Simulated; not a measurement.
## Charge state 0 of N_i (7-fold void) in Be3N2 (P6_3/mmc)

Wanted: the geometry of N_i (7-fold void) at charge 0 in Be3N2 (P6_3/mmc), and the states that it brings. We take a cell of 120 host atoms with 1 N put in.

Main program and level: unnamed code; plane-wave PAW DFT, PBEsol and r2SCAN; relaxation and single points of a defect supercell.

## 1. Set-up

The cell holds 121 atoms: 72 Be and 49 N. Its edges and angles: a = 9.829 Å, b = 9.829 Å, c = 9.710 Å, α = 90.0°, β = 90.0°, γ = 120.0°. It derives from Be3N2 (space group P6_3/mmc). Nearest the centre at fractional (0.500, 0.667, 0.090): N121 at 0.00 Å, Be97 at 1.64 Å, Be91 at 1.64 Å, Be92 at 1.64 Å, Be33 at 1.64 Å, N51 at 1.86 Å, N110 at 1.86 Å, N109 at 1.86 Å.

The host's dielectric constants go in as inputs: (4.54, 4.54, 5.47) for the electrons alone, (11.71, 11.71, 32.82) with the ions, from a response run on this crystal (DFPT, PBEsol) at that run's own cell.

The cell's shortest repeat is 9.7 Å.

The run is spin-polarised, with the moment locked to 1 μB.

## 2. Geometry, PBEsol

Each atom starts 0.05 Å or so off its site in a random direction: a symmetric start keeps its symmetry, and would miss off-centre moves and Jahn–Teller distortions. Forces are taken at one point at (¼, ¼, ¼). The electron count is odd, so at least one spin is unpaired; this run locks the moment at 1 μB.

The input, q0_M1.relax/input.yaml:

```yaml
crystal:
  lattice:
    - [8.51188336, 4.91433815, 0.0]
    - [-8.51188336, 4.91433815, 0.0]
    - [0.0, 0.0, 9.71005664]
  atoms:
    - { symbol: Be, position: [0.0, 0.33333333, 0.07824696] }
    - { symbol: Be, position: [0.16666667, 0.16666667, 0.07824696] }
    - { symbol: Be, position: [0.33333333, 0.0, 0.07824696] }
    - { symbol: Be, position: [0.0, 0.16666667, 0.57824696] }
    - { symbol: Be, position: [0.16666667, 0.0, 0.57824696] }
    - { symbol: Be, position: [0.33333333, 0.33333333, 0.57824696] }
    - { symbol: Be, position: [0.0, 0.16666667, 0.92175304] }
    - { symbol: Be, position: [0.16666667, 0.0, 0.92175304] }
    - { symbol: Be, position: [0.33333333, 0.33333333, 0.92175304] }
    - { symbol: Be, position: [0.0, 0.33333333, 0.42175304] }
    - { symbol: Be, position: [0.16666667, 0.16666667, 0.42175304] }
    - { symbol: Be, position: [0.33333333, 0.0, 0.42175304] }
    - { symbol: Be, position: [0.0, 0.0, 0.25] }
    - { symbol: Be, position: [0.16666667, 0.33333333, 0.25] }
    - { symbol: Be, position: [0.33333333, 0.16666667, 0.25] }
    - { symbol: Be, position: [0.0, 0.0, 0.75] }
    - { symbol: Be, position: [0.16666667, 0.33333333, 0.75] }
    - { symbol: Be, position: [0.33333333, 0.16666667, 0.75] }
    - { symbol: "N", position: [0.0, 0.0, 0.0] }
    - { symbol: "N", position: [0.16666667, 0.33333333, 0.0] }
    - { symbol: "N", position: [0.33333333, 0.16666667, 0.0] }
    - { symbol: "N", position: [0.0, 0.0, 0.5] }
    - { symbol: "N", position: [0.16666667, 0.33333333, 0.5] }
    - { symbol: "N", position: [0.33333333, 0.16666667, 0.5] }
    - { symbol: "N", position: [0.0, 0.33333333, 0.25] }
    - { symbol: "N", position: [0.16666667, 0.16666667, 0.25] }
    - { symbol: "N", position: [0.33333333, 0.0, 0.25] }
    - { symbol: "N", position: [0.0, 0.16666667, 0.75] }
    - { symbol: "N", position: [0.16666667, 0.0, 0.75] }
    - { symbol: "N", position: [0.33333333, 0.33333333, 0.75] }
    - { symbol: Be, position: [0.0, 0.83333333, 0.07824696] }
    - { symbol: Be, position: [0.16666667, 0.66666667, 0.07824696] }
    - { symbol: Be, position: [0.33333333, 0.5, 0.07824696] }
    - { symbol: Be, position: [0.0, 0.66666667, 0.57824696] }
    - { symbol: Be, position: [0.16666667, 0.5, 0.57824696] }
    - { symbol: Be, position: [0.33333333, 0.83333333, 0.57824696] }
    - { symbol: Be, position: [0.0, 0.66666667, 0.92175304] }
    - { symbol: Be, position: [0.16666667, 0.5, 0.92175304] }
    - { symbol: Be, position: [0.33333333, 0.83333333, 0.92175304] }
    - { symbol: Be, position: [0.0, 0.83333333, 0.42175304] }
    - { symbol: Be, position: [0.16666667, 0.66666667, 0.42175304] }
    - { symbol: Be, position: [0.33333333, 0.5, 0.42175304] }
    - { symbol: Be, position: [0.0, 0.5, 0.25] }
    - { symbol: Be, position: [0.16666667, 0.83333333, 0.25] }
    - { symbol: Be, position: [0.33333333, 0.66666667, 0.25] }
    - { symbol: Be, position: [0.0, 0.5, 0.75] }
    - { symbol: Be, position: [0.16666667, 0.83333333, 0.75] }
    - { symbol: Be, position: [0.33333333, 0.66666667, 0.75] }
    - { symbol: "N", position: [0.0, 0.5, 0.0] }
    - { symbol: "N", position: [0.16666667, 0.83333333, 0.0] }
    - { symbol: "N", position: [0.33333333, 0.66666667, 0.0] }
    - { symbol: "N", position: [0.0, 0.5, 0.5] }
    - { symbol: "N", position: [0.16666667, 0.83333333, 0.5] }
    - { symbol: "N", position: [0.33333333, 0.66666667, 0.5] }
    - { symbol: "N", position: [0.0, 0.83333333, 0.25] }
    - { symbol: "N", position: [0.16666667, 0.66666667, 0.25] }
    - { symbol: "N", position: [0.33333333, 0.5, 0.25] }
    - { symbol: "N", position: [0.0, 0.66666667, 0.75] }
    - { symbol: "N", position: [0.16666667, 0.5, 0.75] }
    - { symbol: "N", position: [0.33333333, 0.83333333, 0.75] }
    - { symbol: Be, position: [0.5, 0.33333333, 0.07824696] }
    - { symbol: Be, position: [0.66666667, 0.16666667, 0.07824696] }
    - { symbol: Be, position: [0.83333333, 0.0, 0.07824696] }
    - { symbol: Be, position: [0.5, 0.16666667, 0.57824696] }
    - { symbol: Be, position: [0.66666667, 0.0, 0.57824696] }
    - { symbol: Be, position: [0.83333333, 0.33333333, 0.57824696] }
    - { symbol: Be, position: [0.5, 0.16666667, 0.92175304] }
    - { symbol: Be, position: [0.66666667, 0.0, 0.92175304] }
    - { symbol: Be, position: [0.83333333, 0.33333333, 0.92175304] }
    - { symbol: Be, position: [0.5, 0.33333333, 0.42175304] }
    - { symbol: Be, position: [0.66666667, 0.16666667, 0.42175304] }
    - { symbol: Be, position: [0.83333333, 0.0, 0.42175304] }
    - { symbol: Be, position: [0.5, 0.0, 0.25] }
    - { symbol: Be, position: [0.66666667, 0.33333333, 0.25] }
    - { symbol: Be, position: [0.83333333, 0.16666667, 0.25] }
    - { symbol: Be, position: [0.5, 0.0, 0.75] }
    - { symbol: Be, position: [0.66666667, 0.33333333, 0.75] }
    - { symbol: Be, position: [0.83333333, 0.16666667, 0.75] }
    - { symbol: "N", position: [0.5, 0.0, 0.0] }
    - { symbol: "N", position: [0.66666667, 0.33333333, 0.0] }
    - { symbol: "N", position: [0.83333333, 0.16666667, 0.0] }
    - { symbol: "N", position: [0.5, 0.0, 0.5] }
    - { symbol: "N", position: [0.66666667, 0.33333333, 0.5] }
    - { symbol: "N", position: [0.83333333, 0.16666667, 0.5] }
    - { symbol: "N", position: [0.5, 0.33333333, 0.25] }
    - { symbol: "N", position: [0.66666667, 0.16666667, 0.25] }
    - { symbol: "N", position: [0.83333333, 0.0, 0.25] }
    - { symbol: "N", position: [0.5, 0.16666667, 0.75] }
    - { symbol: "N", position: [0.66666667, 0.0, 0.75] }
    - { symbol: "N", position: [0.83333333, 0.33333333, 0.75] }
    - { symbol: Be, position: [0.5, 0.83333333, 0.07824696] }
    - { symbol: Be, position: [0.66666667, 0.66666667, 0.07824696] }
    - { symbol: Be, position: [0.83333333, 0.5, 0.07824696] }
    - { symbol: Be, position: [0.5, 0.66666667, 0.57824696] }
    - { symbol: Be, position: [0.66666667, 0.5, 0.57824696] }
    - { symbol: Be, position: [0.83333333, 0.83333333, 0.57824696] }
    - { symbol: Be, position: [0.5, 0.66666667, 0.92175304] }
    - { symbol: Be, position: [0.66666667, 0.5, 0.92175304] }
    - { symbol: Be, position: [0.83333333, 0.83333333, 0.92175304] }
    - { symbol: Be, position: [0.5, 0.83333333, 0.42175304] }
    - { symbol: Be, position: [0.66666667, 0.66666667, 0.42175304] }
    - { symbol: Be, position: [0.83333333, 0.5, 0.42175304] }
    - { symbol: Be, position: [0.5, 0.5, 0.25] }
    - { symbol: Be, position: [0.66666667, 0.83333333, 0.25] }
    - { symbol: Be, position: [0.83333333, 0.66666667, 0.25] }
    - { symbol: Be, position: [0.5, 0.5, 0.75] }
    - { symbol: Be, position: [0.66666667, 0.83333333, 0.75] }
    - { symbol: Be, position: [0.83333333, 0.66666667, 0.75] }
    - { symbol: "N", position: [0.5, 0.5, 0.0] }
    - { symbol: "N", position: [0.66666667, 0.83333333, 0.0] }
    - { symbol: "N", position: [0.83333333, 0.66666667, 0.0] }
    - { symbol: "N", position: [0.5, 0.5, 0.5] }
    - { symbol: "N", position: [0.66666667, 0.83333333, 0.5] }
    - { symbol: "N", position: [0.83333333, 0.66666667, 0.5] }
    - { symbol: "N", position: [0.5, 0.83333333, 0.25] }
    - { symbol: "N", position: [0.66666667, 0.66666667, 0.25] }
    - { symbol: "N", position: [0.83333333, 0.5, 0.25] }
    - { symbol: "N", position: [0.5, 0.66666667, 0.75] }
    - { symbol: "N", position: [0.66666667, 0.5, 0.75] }
    - { symbol: "N", position: [0.83333333, 0.83333333, 0.75] }
    - { symbol: "N", position: [0.5, 0.666667, 0.09025] }
  host:
    repeats: [2, 2, 1]
    atoms:
      - { symbol: Be, position: [0.0, 0.66666667, 0.07824696] }
      - { symbol: Be, position: [0.33333333, 0.33333333, 0.07824696] }
      # ... 28 more atoms of the perfect host
basis:
  ecutwfc: 420
  xc_grid: 2
hamiltonian:
  xc: pbesol
kpoints:
  mp_grid: { grid: [1, 1, 1], shift: [0.25, 0.25, 0.25] }
magnetization:
  spin_polarized: true
  initial_magnetization: 1
  spin_locking: { lock_magnetization: hard }
scf:
  occupations: { method: fixed }
  max_iter: 60
output:
  forces: true
  charged_corrections:
    epsilon: [4.54, 4.54, 5.47]
    static_epsilon: [11.71, 11.71, 32.82]
    defect_position: [0.5, 0.666667, 0.09025]
relax:
  f_tol: 0.02
  max_steps: 80
  random_displacement: { amplitude: 0.05, seed: 108 }
checkpoint:
  write: "../q0_M1.relax.run"
  compress: false
  write_wavefunctions: true
  write_every: 100000
```

The run is started by

```
dft run input.yaml --threads 4 --pin off --max-ram 7536MiB --backend cpu --events-out ev --progress --plain --runs-dir out
```

Numbers of over 12 decimals in the logs are rounded to 6 here.

The log of the run:

```text
[... repeated set-up lines and file paths are left out, and long positions are rounded to six places ...]
Engine: dft, aarch64-unknown-linux-gnu
Pseudopotentials: kind: paw
Pseudopotential: Be, paw, valence charge 2, recommended cutoff 420 eV (normal), Be.paw
Pseudopotential: N, paw, valence charge 5, recommended cutoff 420 eV (normal), N.paw
Functional definition: PBEsol
  exchange = pbesol_x
  correlation = pbesol_c
Crystal: 121 atoms, lattice volume = 812.349 Å³
Basis set: ecut = 420 eV, 15933 PW (Γ), exchange–correlation on 144×144×144 points (8 copies of the dense FFT grid, shifted against one another)
Bands: 316, of which v1, the nominal top of the filled ones, is band 195 counted from 1 (194 counted from 0)
Symmetry: 1 space group operations
k-points: 1
Non-local potential: Be, projectors of the file, l = 0: 2, l = 1: 2, l = 2: 1
Non-local potential: N, projectors of the file, l = 0: 2, l = 1: 2, l = 2: 1
PAW form: soft (Blöchl's): semilocal exchange-correlation on the pseudo side does not see the compensation charge
PAW frozen core: Be, regenerated for the run's functional, and the local potential with it (the file was generated under x = pbe(κ = 0.804, μ = 0.219515), c = pbe(β = 0.066725))
PAW frozen core: N, regenerated for the run's functional, and the local potential with it (the file was generated under x = pbe(κ = 0.804, μ = 0.219515), c = pbe(β = 0.066725))
PAW one-centre angular grid: Be, 110 points (default); XC on 64 Gauss nodes
PAW one-centre angular grid: N, 110 points (default); XC on 64 Gauss nodes
Initial density: superposition of atomic densities (chi_scale 0.1, normalization cell, long waves kept (reshape's long-wave potential 0.22 eV rms))
Starting moments: Σ|m| = 1 μB on 121 of 121 sites
Initial wavefunctions: pseudopotential atomic-orbital guess
Functional: x = pbesol(κ = 0.804, μ = 0.123457), c = pbesol(β = 0.046)
SCF iter   1: F=—  HF=-25212.436541 eV  |F-HF|=—  |Δ(HF+E_count)|=         —  Δρ=6.09e-2 (↑6.09e-2 ↓6.08e-2)  dr2=1.36e2  dr2_m=3.28e-1  M=1.000 μB ∫|m|=1.002 μB  β_m=0.30  ethr=3.10e-3  ⟨swp⟩=6.0  Hψ=2328  notcnv=0  defer=236
preconditioner: auto → Resta (q_TF=auto, 2.413 Å⁻¹)  ε∞=3.5  [insulator: Δε(μ)=0.171 eV  Ē_g=16.392 eV  n_scr=198 (ndim 8)  ℏωp=25.7 eV  f_vac=0.000  ε∞_Penn≈3.5]
spin=Collinear: Resta preconditioning applied to the charge; magnetization (m = ρ↑ − ρ↓) channel mixes plain (no charge-response kernel on spin).
SCF iter   2: F=—  HF=-25180.902625 eV  |F-HF|=—  |Δ(HF+E_count)|=    3.15e1  Δρ=3.25e-2 (↑3.25e-2 ↓3.24e-2)  dr2=3.78e1  dr2_m=2.08e-1  M=1.000 μB ∫|m|=1.007 μB  β_m=0.44  ethr=3.10e-3  ⟨swp⟩=2.0  Hψ=1035  notcnv=0  defer=237
SCF iter   3: F=—  HF=-25172.302748 eV  |F-HF|=—  |Δ(HF+E_count)|=    8.60e0  Δρ=1.95e-2 (↑1.95e-2 ↓1.89e-2)  dr2=8.99e0  dr2_m=6.59e-2  M=1.000 μB ∫|m|=1.064 μB  β_m=0.45  ethr=3.10e-3  ⟨swp⟩=3.0  Hψ=920  notcnv=0  defer=237
SCF iter   4: F=—  HF=-25170.804035 eV  |F-HF|=—  |Δ(HF+E_count)|=    1.50e0  Δρ=9.44e-3 (↑8.84e-3 ↓9.44e-3)  dr2=1.57e0  dr2_m=4.57e-2  M=1.000 μB ∫|m|=1.278 μB  β_m=0.59  ethr=2.31e-3  ⟨swp⟩=2.0  Hψ=658  notcnv=0  defer=238
SCF iter   5: F=—  HF=-25171.017083 eV  |F-HF|=—  |Δ(HF+E_count)|=   2.13e-1  Δρ=1.49e-2 (↑1.20e-2 ↓1.49e-2)  dr2=3.77e0  dr2_m=3.21e-2  M=1.000 μB ∫|m|=1.134 μB  β_m=0.44  ethr=4.04e-4  ⟨swp⟩=2.5  Hψ=792  notcnv=0  defer=239  recentre
SCF iter   6: F=—  HF=-25170.703194 eV  |F-HF|=—  |Δ(HF+E_count)|=   3.14e-1  Δρ=8.35e-3 (↑8.35e-3 ↓3.88e-3)  dr2=1.76e-1  dr2_m=2.62e-1  M=1.000 μB ∫|m|=2.172 μB  β_m=0.72  ethr=4.04e-4  ⟨swp⟩=2.0  Hψ=916  notcnv=0  defer=239
SCF iter   7: F=—  HF=-25170.815932 eV  |F-HF|=—  |Δ(HF+E_count)|=   1.13e-1  Δρ=5.12e-3 (↑5.12e-3 ↓2.36e-3)  dr2=5.25e-2  dr2_m=9.91e-2  M=1.000 μB ∫|m|=2.259 μB  β_m=0.86  ethr=4.52e-5  ⟨swp⟩=3.0  Hψ=794  notcnv=0  defer=239
SCF iter   8: F=—  HF=-25170.879493 eV  |F-HF|=—  |Δ(HF+E_count)|=   6.36e-2  Δρ=1.97e-3 (↑1.97e-3 ↓9.68e-4)  dr2=2.74e-2  dr2_m=1.00e-2  M=1.000 μB ∫|m|=2.315 μB  β_m=0.77  ethr=1.35e-5  ⟨swp⟩=3.0  Hψ=922  notcnv=0  defer=239
SCF iter   9: F=—  HF=-25170.879318 eV  |F-HF|=—  |Δ(HF+E_count)|=   1.74e-4  Δρ=1.28e-3 (↑1.28e-3 ↓4.00e-4)  dr2=6.99e-3  dr2_m=4.32e-3  M=1.000 μB ∫|m|=2.328 μB  β_m=0.82  ethr=7.03e-6  ⟨swp⟩=3.0  Hψ=919  notcnv=0  defer=239
SCF iter  10: F=—  HF=-25170.881107 eV  |F-HF|=—  |Δ(HF+E_count)|=   1.79e-3  Δρ=2.69e-4 (↑2.69e-4 ↓1.47e-4)  dr2=7.76e-4  dr2_m=9.40e-5  M=1.000 μB ∫|m|=2.346 μB  β_m=0.83  ethr=1.80e-6  ⟨swp⟩=2.5  Hψ=793  notcnv=0  defer=238
SCF iter  11: F=—  HF=-25170.881076 eV  |F-HF|=—  |Δ(HF+E_count)|=   3.03e-5  Δρ=1.30e-4 (↑1.30e-4 ↓7.03e-5)  dr2=6.49e-5  dr2_m=5.66e-5  M=1.000 μB ∫|m|=2.347 μB  β_m=0.84  ethr=1.99e-7  ⟨swp⟩=2.0  Hψ=790  notcnv=0  defer=239
SCF iter  12: F=—  HF=-25170.881141 eV  |F-HF|=—  |Δ(HF+E_count)|=   6.52e-5  Δρ=8.19e-5 (↑7.34e-5 ↓8.19e-5)  dr2=2.51e-5  dr2_m=3.80e-5  M=1.000 μB ∫|m|=2.347 μB  β_m=0.92  ethr=1.67e-8  ⟨swp⟩=2.5  Hψ=788  notcnv=0  defer=239
SCF iter  13: F=—  HF=-25170.881185 eV  |F-HF|=—  |Δ(HF+E_count)|=   4.33e-5  Δρ=7.83e-5 (↑7.83e-5 ↓4.75e-5)  dr2=9.84e-6  dr2_m=2.70e-5  M=1.000 μB ∫|m|=2.346 μB  β_m=0.96  ethr=2.57e-9  ⟨swp⟩=4.0  Hψ=1421  notcnv=0
[...]
relax step   5: F+E_penalty+E_count = -25177.45391101 eV  Δ(F+E_penalty+E_count) = -7.339e-1 eV  max|allowed force component| = 3.628e0 eV/Å  Δτ_max = 0.1947 Å  (7 SCF iters, dr2 threshold 1.00e-4 eV, accepted)
relax step   6: F+E_penalty+E_count = -25178.50177188 eV  Δ(F+E_penalty+E_count) = -1.048e0 eV  max|allowed force component| = 3.452e0 eV/Å  Δτ_max = 0.1945 Å  (7 SCF iters, dr2 threshold 1.00e-4 eV, accepted)
relax step   7: F+E_penalty+E_count = -25179.42612039 eV  Δ(F+E_penalty+E_count) = -9.243e-1 eV  max|allowed force component| = 1.676e0 eV/Å  Δτ_max = 0.1943 Å  (6 SCF iters, dr2 threshold 1.00e-4 eV, accepted)
relax step   8: F+E_penalty+E_count = -25180.44692730 eV  Δ(F+E_penalty+E_count) = -1.021e0 eV  max|allowed force component| = 1.433e0 eV/Å  Δτ_max = 0.2000 Å  (6 SCF iters, dr2 threshold 1.00e-4 eV, accepted)
relax step   9: F+E_penalty+E_count = -25181.24797099 eV  Δ(F+E_penalty+E_count) = -8.010e-1 eV  max|allowed force component| = 9.141e-1 eV/Å  Δτ_max = 0.2000 Å  (6 SCF iters, dr2 threshold 1.00e-4 eV, accepted)
relax step  10: F+E_penalty+E_count = -25181.43856457 eV  Δ(F+E_penalty+E_count) = -1.906e-1 eV  max|allowed force component| = 2.470e-1 eV/Å  Δτ_max = 0.1490 Å  (6 SCF iters, dr2 threshold 1.00e-4 eV, accepted)
relax step  11: F+E_penalty+E_count = -25181.44967954 eV  Δ(F+E_penalty+E_count) = -1.111e-2 eV  max|allowed force component| = 1.085e-1 eV/Å  Δτ_max = 0.0395 Å  (5 SCF iters, dr2 threshold 4.45e-6 eV, accepted)
relax step  12: F+E_penalty+E_count = -25181.45276277 eV  Δ(F+E_penalty+E_count) = -3.083e-3 eV  max|allowed force component| = 2.577e-2 eV/Å  Δτ_max = 0.0109 Å  (6 SCF iters, dr2 threshold 8.59e-7 eV, accepted)
[...]
relax step  13: F+E_penalty+E_count = -25181.45298992 eV  Δ(F+E_penalty+E_count) = -2.271e-4 eV  max|allowed force component| = 5.826e-3 eV/Å  Δτ_max = 0.0036 Å  (6 SCF iters, accepted)
NSCF: frozen V_eff on 1 k-points
the band table was solved once a step of the walk had ended and its energy, with any forces and stress, was formed, with the checks that follow a solve (3308 applications of the Hamiltonian). They found nothing against the state; [...]
SCF converged after 6 iterations
Stability checked in part: among states of this total moment the steps that led to this state did not find it unstable. No probe was made; neither looks for a lower state of another moment (fixed_total_moment; see scf.lower_state_search)
Magnetization: 1.0000 μB (195.0000 up, 194.0000 down)
Absolute magnetization: 1.0820 μB (∫|ρ↑−ρ↓|, with the PAW one-centre terms)
Spin contamination: 0.0015 ħ² per cell (⟨S²⟩ above its minimum at these occupations)
Per-site moments (μB) at R_I (Å): [(0.000852182, 0.689043), (0.000793569, 0.689138), (0.000165876, 0.688466), [... 118 left out ...]
Free energy (F): -25181.452990 eV
Harris-Foulkes:  -25181.452990 eV  (|F-HF|=6.33e-10)
Internal energy: -25181.452990 eV  (E = F + TS)
E sigma→0 (E₀):  -25181.452990 eV
Fermi energy:    8.323728 (↑ 8.289839, ↓ 8.323728) eV
--- Per-component energies (eV) ---
  E_band       = 700.054967
  E_kinetic    = 8129.998573
  E_local      = -9977.655841  (includes V_loc(G=0)·N_el)
  E_nonlocal   = 2572.712006
  E_hartree    = 3179.276177
  E_xc         = -4402.483508
  E_vxc        = -5319.065532  (∫ρ·V_xc dr)
  E_paw        = -10146.692172  (= ΣΔE_a)
  E_vpaw       = -1064.491427  (= ΣTr[D̂ρ^β])
  E_aug_tail   = 0.004742  (compensation charges beyond the density's cutoff)
  E_ewald      = -14538.676065
  E_core_change = 2.063098  (= ΣΔE_core)
  E_smearing   = -0.000000  (= −TS)
  E_closure    = 0.000000  (closes the sum)
  Σ components = -25181.452990   (vs F -25181.452990, Δ=0.00e0)
--- Forces (eV/Å), atoms counted from 1 ---
  atom   1  Be     0.00028497     0.00034522     0.00000676
  atom   2  Be    -0.00090353     0.00133324     0.00068407
  [... 30 atoms left out ...]
  atom  33  Be     0.00066227    -0.00008323    -0.00011696
  [... 11 atoms left out ...]
  atom  45  Be    -0.00191342    -0.00021183    -0.00002611
  [... 5 atoms left out ...]
  atom  51  N      0.00195590     0.00262985     0.00109169
  [... 39 atoms left out ...]
  atom  91  Be    -0.00483548     0.00262689     0.00550909
  atom  92  Be     0.00582623    -0.00289233    -0.00096087
  [... 4 atoms left out ...]
  atom  97  Be     0.00432886     0.00000293    -0.00151115
  [... 11 atoms left out ...]
  atom 109  N      0.00083639    -0.00298937     0.00104335
  atom 110  N      0.00369739     0.00364996     0.00251662
  [... 4 atoms left out ...]
  atom 115  N      0.00043006    -0.00147381     0.00021467
  [... 5 atoms left out ...]
  atom 121  N     -0.00267832     0.00067325    -0.00324070
  max |Σ_I F_I| component: 6.49e-5 eV/Å
--- Band table (eV) ---
  k-point 0 ↑: bands = ["-11.4948", "-8.1212", "-7.8560", "-7.8552", [... 308 left out ...] "19.6223", "19.7023", "19.7520", "19.7676"]
  k-point 0 ↓: bands = ["-11.1405", "-8.1144", "-7.8513", "-7.8423", [... 308 left out ...] "19.6272", "19.7086", "19.7587", "19.7768"]
--- Relaxed structure (13 steps of the walk, 13 accepted, 0 SCFs on fresh bases) ---
  F+E_penalty+E_count = -25181.45298992 eV   max|allowed force component| = 5.826e-3 eV/Å
  atoms:
    - { symbol: Be, position: [-0.000540, 0.335165, 0.079650] }
    - { symbol: Be, position: [0.169012, 0.165887, 0.079676] }
    [... 30 atoms left out ...]
    - { symbol: Be, position: [0.323598, 0.490043, 0.083585] }
    [... 11 atoms left out ...]
    - { symbol: Be, position: [0.327836, 0.661970, 0.261194] }
    [... 5 atoms left out ...]
    - { symbol: N, position: [0.319364, 0.657364, 0.000317] }
    [... 39 atoms left out ...]
    - { symbol: Be, position: [0.476030, 0.820860, 0.086947] }
    - { symbol: Be, position: [0.655097, 0.642778, 0.087211] }
    [... 4 atoms left out ...]
    - { symbol: Be, position: [0.475677, 0.642162, 0.928137] }
    [... 11 atoms left out ...]
    - { symbol: N, position: [0.491071, 0.485950, 0.000579] }
    - { symbol: N, position: [0.719233, 0.885725, -0.042344] }
    [... 4 atoms left out ...]
    - { symbol: N, position: [0.491964, 0.829301, 0.257161] }
    [... 5 atoms left out ...]
    - { symbol: N, position: [0.611697, 0.777957, 0.043847] }
```

Elapsed: 5.6 min, on 4 threads of Arm Neoverse V2, shared host; peak memory 3 GiB; 22 min of CPU time.

(Continued in part 2 of 2.)

[Logs are printed without paths, hosts, clocks, repeated set-up lines and the standing remarks that a program may print on its own settings, such as how far it seeks lower states.]

[Hosts, paths, dates, database ids (printed as entryN), source tags and the programs' standing remarks are cut or masked in the printed files.]

[A defect's name tells the site on which it was built; relaxed atoms can leave that site.]

[For some hosts the program warned that the k-mesh of the response run may be too coarse for force constants and the static dielectric constant; such warnings are not shown here.]
